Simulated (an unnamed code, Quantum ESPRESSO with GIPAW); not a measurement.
## BN: relaxing the structure ahead of an NMR calculation

Shieldings are sensitive to bond lengths. How much do they change when the atoms and cell of BN are relaxed?

Method: DFT, PBE, plane-wave PAW, default files, scalar-relativistic, relaxation, in the unnamed code.

### Step 1. Set-up

It takes space group R3m (No. 160, trigonal). The conventional cell has a = 2.502 Å, b = 2.502 Å, c = 10.119 Å, α = 90.00°, β = 90.00°, γ = 120.00°. Nearest to N lie 3 B at 1.44 Å. Nearest to B lie 3 N at 1.44 Å. Farther neighbours and most contacts between anions are not listed.

The unnamed code does the relaxation; the shieldings come from Quantum ESPRESSO with GIPAW.

### Step 2. A first single point

A self-consistent run at fixed geometry supplies the density and the potential.

The input, input.yaml:

```yaml
crystal:
  lattice:
    - [1.2511217832, 0.7223354983, 3.3729344033]
    - [-1.2511217832, 0.7223354983, 3.3729344033]
    - [0.0, -1.4446709966, 3.3729344033]
  atoms:
    - { symbol: "N", position: [0.6672382, 0.6672382, 0.6672382] }
    - { symbol: B, position: [0.0003288, 0.0003288, 0.0003288] }
kpoints:
  mp_grid: { grid: [10, 10, 10] }
scf:
  occupations: { method: fermi_dirac, width: 0.02 }
hamiltonian:
  xc: pbe
output:
  forces: true
  stress: true
  efg: { quadrupole_moments_barn: { "N": 0.02044, B: 0.04059 } }
  write_density: true
  write_potential: true
  elf: true
  volumetric_format: npy
```

Command:

```sh
> dft run input.yaml --threads 2 --pin off --max-ram 4096MiB --backend cpu --events-out ev --progress --plain --runs-dir out
```

Numbers of over 12 decimals in the logs are rounded to 6 here.

Log:

```text
basis.fft_grid_basis auto: the FFT boxes are laid along the combinations [[1, -1, 0], [0, 1, 0], [0, -1, 1]] of the cell's own vectors, 2.502, 3.669 and 2.502 Å long. The dense box has 18×25×18 points. Along the cell's own vectors, as sized, it would have 25×25×25, 1.93 times as many. Of the 6 symmetry operations that the crystal satisfies within crystal.symmetry.tolerance (time reversal apart; of a slab, those that  [...]
Engine: dft, aarch64-unknown-linux-gnu
Pseudopotentials: kind: paw
Pseudopotential: N, paw, valence charge 5, recommended cutoff 420 eV (normal), N.paw
Pseudopotential: B, paw, valence charge 3, recommended cutoff 420 eV (normal), B.paw
Functional definition: PBE
  parameter kappa = 0.804
  parameter beta = 0.066725
  exchange = pbe_x(kappa = kappa, mu = beta*pi^2/3)
  correlation = pbe_c(beta = beta)
Crystal: 2 atoms, lattice volume = 18.289 Å³
Basis set: ecut = 420 eV, 359 PW (Γ), FFT grids on a1−a2, a2, −a2+a3, exchange–correlation on 36×50×36 points (8 copies of the dense FFT grid, shifted against one another)
Bands: 8, of which v1, the nominal top of the filled ones, is band 4 counted from 1 (3 counted from 0)
Symmetry: 6 space group operations
Space group: R3m (ITA 160), of the structure as read, at distance tolerance 2.6e-5 Å
k-points: 116 of 1000 (time reversal used)
Non-local potential: N, projectors of the file, l = 0: 2, l = 1: 2, l = 2: 1
Non-local potential: B, projectors of the file, l = 0: 2, l = 1: 2, l = 2: 1
PAW form: soft (Blöchl's): semilocal exchange-correlation on the pseudo side does not see the compensation charge
PAW one-centre angular grid: N, 110 points (default); XC on 64 Gauss nodes
PAW one-centre angular grid: B, 110 points (default); XC on 64 Gauss nodes
Initial density: superposition of atomic densities (neutral atoms: chi_scale 0, normalization atom), corrected by the library's trained network
Initial wavefunctions: pseudopotential atomic-orbital guess
Functional: x = pbe(κ = 0.804, μ = 0.219515), c = pbe(β = 0.066725)
SCF iter   1: F=—  HF=-542.407125 eV  |F-HF|=—  |Δ(HF+E_count)|=         —  Δρ=1.67e-3  dr2=1.82e-4  ethr=1.77e-3  ⟨swp⟩=5.0  Hψ=6314  notcnv=0
preconditioner: auto → none  [insulator: Δε(μ)=4.246 eV  Ē_g=18.585 eV  σ=0.020 eV  W_gap=1.00  n_scr=2 (ndim 8)  ℏωp=24.6 eV  f_vac=0.007  D(μ)=0.00/eV (n_scr^D=0)  ε∞_Penn≈2.7]
SCF iter   2: F=—  HF=-542.408037 eV  |F-HF|=—  |Δ(HF+E_count)|=   9.12e-4  Δρ=8.59e-4  dr2=3.06e-5  ethr=2.27e-6  ⟨swp⟩=2.0  Hψ=2767  notcnv=0
SCF iter   3: F=—  HF=-542.408206 eV  |F-HF|=—  |Δ(HF+E_count)|=   1.69e-4  Δρ=4.23e-4  dr2=6.52e-6  ethr=3.82e-7  ⟨swp⟩=2.1  Hψ=1451  notcnv=0
SCF iter   4: F=—  HF=-542.408261 eV  |F-HF|=—  |Δ(HF+E_count)|=   5.47e-5  Δρ=4.01e-5  dr2=1.47e-7  ethr=8.15e-8  ⟨swp⟩=2.0  Hψ=1601  notcnv=0
iter 5 did not close the SCF: its close was put off for the readings that it lacked (scf_convergence_deferred on its scf_iter line)
SCF iter   5: F=-542.408261 eV  HF=-542.408261 eV  |F-HF|=2.87e-8  |Δ(HF+E_count)|=   1.56e-8  Δρ=1.55e-5  dr2=1.64e-8  ethr=1.84e-9  ⟨swp⟩=2.0  Hψ=1367  notcnv=0
SCF iter   6: F=-542.408261 eV  HF=-542.408261 eV  |F-HF|=2.69e-10  |Δ(HF+E_count)|=   3.31e-8  Δρ=2.03e-6  dr2=3.70e-10  ethr=2.05e-10  ⟨swp⟩=5.1  Hψ=4411  notcnv=0
SCF 1 converged in 6 iterations: F = -542.408261 eV  dr2 = 3.70e-10
[...]
SCF converged after 6 iterations
Free energy (F): -542.408261 eV
Harris-Foulkes:  -542.408261 eV  (|F-HF|=2.69e-10)
Internal energy: -542.408261 eV  (E = F + TS)
E sigma→0 (E₀):  -542.408261 eV
Fermi energy:    6.741021 eV
--- Per-component energies (eV) ---
  E_band       = -20.283773
  E_kinetic    = 183.510183
  E_local      = -354.682396  (includes V_loc(G=0)·N_el)
  E_nonlocal   = 57.848794
  E_hartree    = 115.161047
  E_xc         = -92.229626
  E_vxc        = -114.425386  (∫ρ·V_xc dr)
  E_paw        = -206.831364  (= ΣΔE_a)
  E_vpaw       = -22.857059  (= ΣTr[D̂ρ^β])
  E_aug_tail   = 0.000098  (compensation charges beyond the density's cutoff)
  E_ewald      = -245.184997
  E_smearing   = -0.000000  (= −TS)
  E_closure    = 0.000000  (closes the sum)
  Σ components = -542.408261   (vs F -542.408261, Δ=0.00e0)
--- Forces (eV/Å), atoms counted from 1 ---
  atom   1  N      0.00000000     0.00000000    -0.00293894
  atom   2  B      0.00000000     0.00000000     0.00292187
  max |Σ_I F_I| component: 1.71e-5 eV/Å
--- Stress (GPa, compression-positive) ---
        4.164493       0.000000       0.000000
        0.000000       4.164493      -0.000000
        0.000000      -0.000000       2.365128
  P = ⅓ Tr σ = 3.5647 GPa (35.647 kbar)
--- PAW observables at the nuclei: V_zz in 10²¹ V/m², potentials from the cell's mean, atoms counted from 1 ---
  atom   1  N  V_zz =    -0.233098   η = 0.0000   by run symmetry: allowed   C_q = -0.1152 MHz
            electrostatic potential = -511.981168 V   contact ρ = none
  atom   2  B  V_zz =    +2.801524   η = 0.0000   by run symmetry: allowed   C_q = +2.7496 MHz
            electrostatic potential = -322.143951 V   contact ρ = none
--- Band table (eV; the first three rows and the last of 116) ---
  k-point 0: bands = ["-13.2031", "0.3910", "3.2845", "3.2845", "9.7420", "16.2784", "16.2784", "17.7014"]
  k-point 1: bands = ["-13.0052", "0.6052", "2.4841", "2.9230", "10.1418", "16.1793", "17.0325", "17.1189"]
  k-point 2: bands = ["-12.4282", "0.5853", "1.2448", "2.1085", "11.1534", "15.3046", "16.0389", "19.3255"]
  k-point 115: bands = ["-12.9444", "-1.5604", "3.2673", "3.2673", "14.6828", "16.2081", "16.2081", "16.7919"]
```

It took 2 s on 2 threads of Arm Neoverse V2, shared host; peak memory 0.29 GiB.

Reading the cycles: dr2 is the Hartree energy of the density residual (eV), the measure of convergence; HF is the Harris–Foulkes estimate of the energy, which meets the free energy F at convergence.

| Quantity | Value |
| --- | --- |
| free energy | -542.4083 eV |
| Fermi energy | 6.741 eV |
| gap by band count | 4.257 eV |
| electrons | 8 |
| symmetry operations | 6 |
| pressure | 3.565 GPa |
| gap on the k-mesh | 4.257 eV |

Electrostatic potential energy in the ac plane of the conventional cell at fractional y = 0.333, with atoms of N and B within 0.2 Å of it. With pseudopotentials it is smooth inside the atoms' cores, unlike the true potential.

Ten even steps from '0' (-48 eV) to '9' (10 eV), each cell a mean:
```
8877888631001257
9999999987777899
9999999999999999
9999999999999999
9999999999999999
9999999999999999
8888889999999999
7766678899999998
8777788999999998
9999999999999999
9999999999999999
9999999999999999
9999999999999999
9999999999888999
8999988764334578
8877787520000146
8888887631001257
9999999887667789
9999999999999999
9999999999999999
9999999999999999
9999999999999999
8888888865444678
8777787510000046
```
Columns run along a (2.5 Å; values clipped at the 3rd and 97th percentile), rows up along c (10.1 Å), edges of the conventional cell, whose origin can differ from the input's. Atoms in or near the plane, at fractional coordinates: N at (0.67, 0.00), B at (0.67, 0.33).

Valence density in the ac plane of the conventional cell at fractional y = 0.333, with atoms of N and B within 0.2 Å of it. It is the smooth field of the valence electrons, not physical close to the nuclei.

Values in e/Å³, 24 rows by 16 columns, each cell a mean:
```
0.8 0.6 0.5 0.4 0.5 0.7 1.0 1.5 2.2 2.8 3.1 3.1 3.0 2.4 1.7 1.1
0.3 0.3 0.2 0.2 0.2 0.3 0.4 0.5 0.7 0.9 1.0 1.1 1.0 0.8 0.6 0.4
0.1 0.1 0.1 0.1 0.1 0.1 0.1 0.1 0.1 0.2 0.2 0.2 0.2 0.2 0.1 0.1
0.0 0.0 0.0 0.0 0.0 0.0 0.0 0.0 0.0 0.0 0.0 0.0 0.0 0.0 0.0 0.0
0.0 0.1 0.1 0.1 0.1 0.0 0.0 0.0 0.0 0.0 0.0 0.0 0.0 0.0 0.0 0.0
0.2 0.2 0.2 0.2 0.2 0.2 0.1 0.1 0.1 0.1 0.0 0.0 0.1 0.1 0.1 0.1
0.5 0.7 0.8 0.8 0.7 0.6 0.4 0.3 0.2 0.1 0.1 0.1 0.1 0.2 0.2 0.4
1.0 1.3 1.6 1.6 1.4 1.1 0.7 0.5 0.3 0.2 0.1 0.1 0.2 0.3 0.4 0.6
0.8 1.1 1.3 1.3 1.2 0.9 0.6 0.4 0.3 0.2 0.1 0.1 0.2 0.2 0.3 0.5
0.3 0.4 0.5 0.5 0.4 0.4 0.3 0.2 0.1 0.1 0.1 0.1 0.1 0.1 0.2 0.2
0.1 0.1 0.1 0.1 0.1 0.1 0.1 0.1 0.0 0.0 0.0 0.0 0.0 0.0 0.1 0.1
0.0 0.0 0.0 0.0 0.0 0.0 0.0 0.0 0.0 0.0 0.0 0.0 0.0 0.0 0.0 0.0
0.0 0.0 0.0 0.0 0.0 0.0 0.0 0.0 0.0 0.0 0.0 0.0 0.0 0.0 0.0 0.0
0.2 0.2 0.2 0.2 0.2 0.2 0.2 0.2 0.2 0.2 0.2 0.2 0.2 0.2 0.2 0.2
0.5 0.5 0.5 0.5 0.5 0.5 0.5 0.5 0.5 0.5 0.4 0.4 0.4 0.5 0.5 0.5
0.9 1.0 1.0 1.0 1.0 1.0 1.0 1.0 0.9 0.6 0.4 0.4 0.5 0.8 0.9 0.9
0.8 0.8 0.8 0.8 0.8 0.8 0.8 0.8 0.7 0.6 0.4 0.4 0.5 0.7 0.8 0.8
0.3 0.3 0.3 0.3 0.3 0.3 0.3 0.3 0.3 0.3 0.3 0.3 0.3 0.3 0.3 0.3
0.1 0.1 0.1 0.1 0.1 0.1 0.1 0.1 0.1 0.1 0.1 0.1 0.1 0.1 0.1 0.1
0.0 0.0 0.0 0.0 0.0 0.0 0.0 0.0 0.0 0.0 0.0 0.0 0.0 0.0 0.0 0.0
0.0 0.0 0.0 0.0 0.0 0.0 0.1 0.1 0.1 0.1 0.1 0.1 0.1 0.1 0.1 0.1
0.2 0.1 0.1 0.1 0.1 0.1 0.2 0.2 0.3 0.3 0.4 0.4 0.3 0.3 0.2 0.2
0.5 0.4 0.3 0.3 0.4 0.5 0.6 0.9 1.3 1.7 1.9 1.9 1.8 1.4 1.0 0.7
0.9 0.7 0.5 0.5 0.6 0.8 1.2 1.9 2.8 3.4 3.6 3.6 3.5 3.0 2.2 1.4
```
Columns run along a (2.5 Å), rows up along c (10.1 Å), edges of the conventional cell, whose origin can differ from the input's. Atoms in or near the plane, at fractional coordinates: N at (0.67, 0.00), B at (0.67, 0.33).

At this level the gap is 4.26 eV on the k-mesh of the self-consistent run, which can miss the band edges.

(Continued in part 2 of 2.)

[Banner, clock, file and message-heading lines were taken out of the pw.x and gipaw.x logs.]

[Logs are printed without paths, hosts, clocks, repeated set-up lines and the standing remarks that a program may print on its own settings, such as how far it seeks lower states.]

[Hosts, paths, dates, database ids (printed as entryN), source tags and the programs' standing remarks are cut or masked in the printed files.]

[This study's Quantum ESPRESSO runs used a patched development version (8.0dev).]
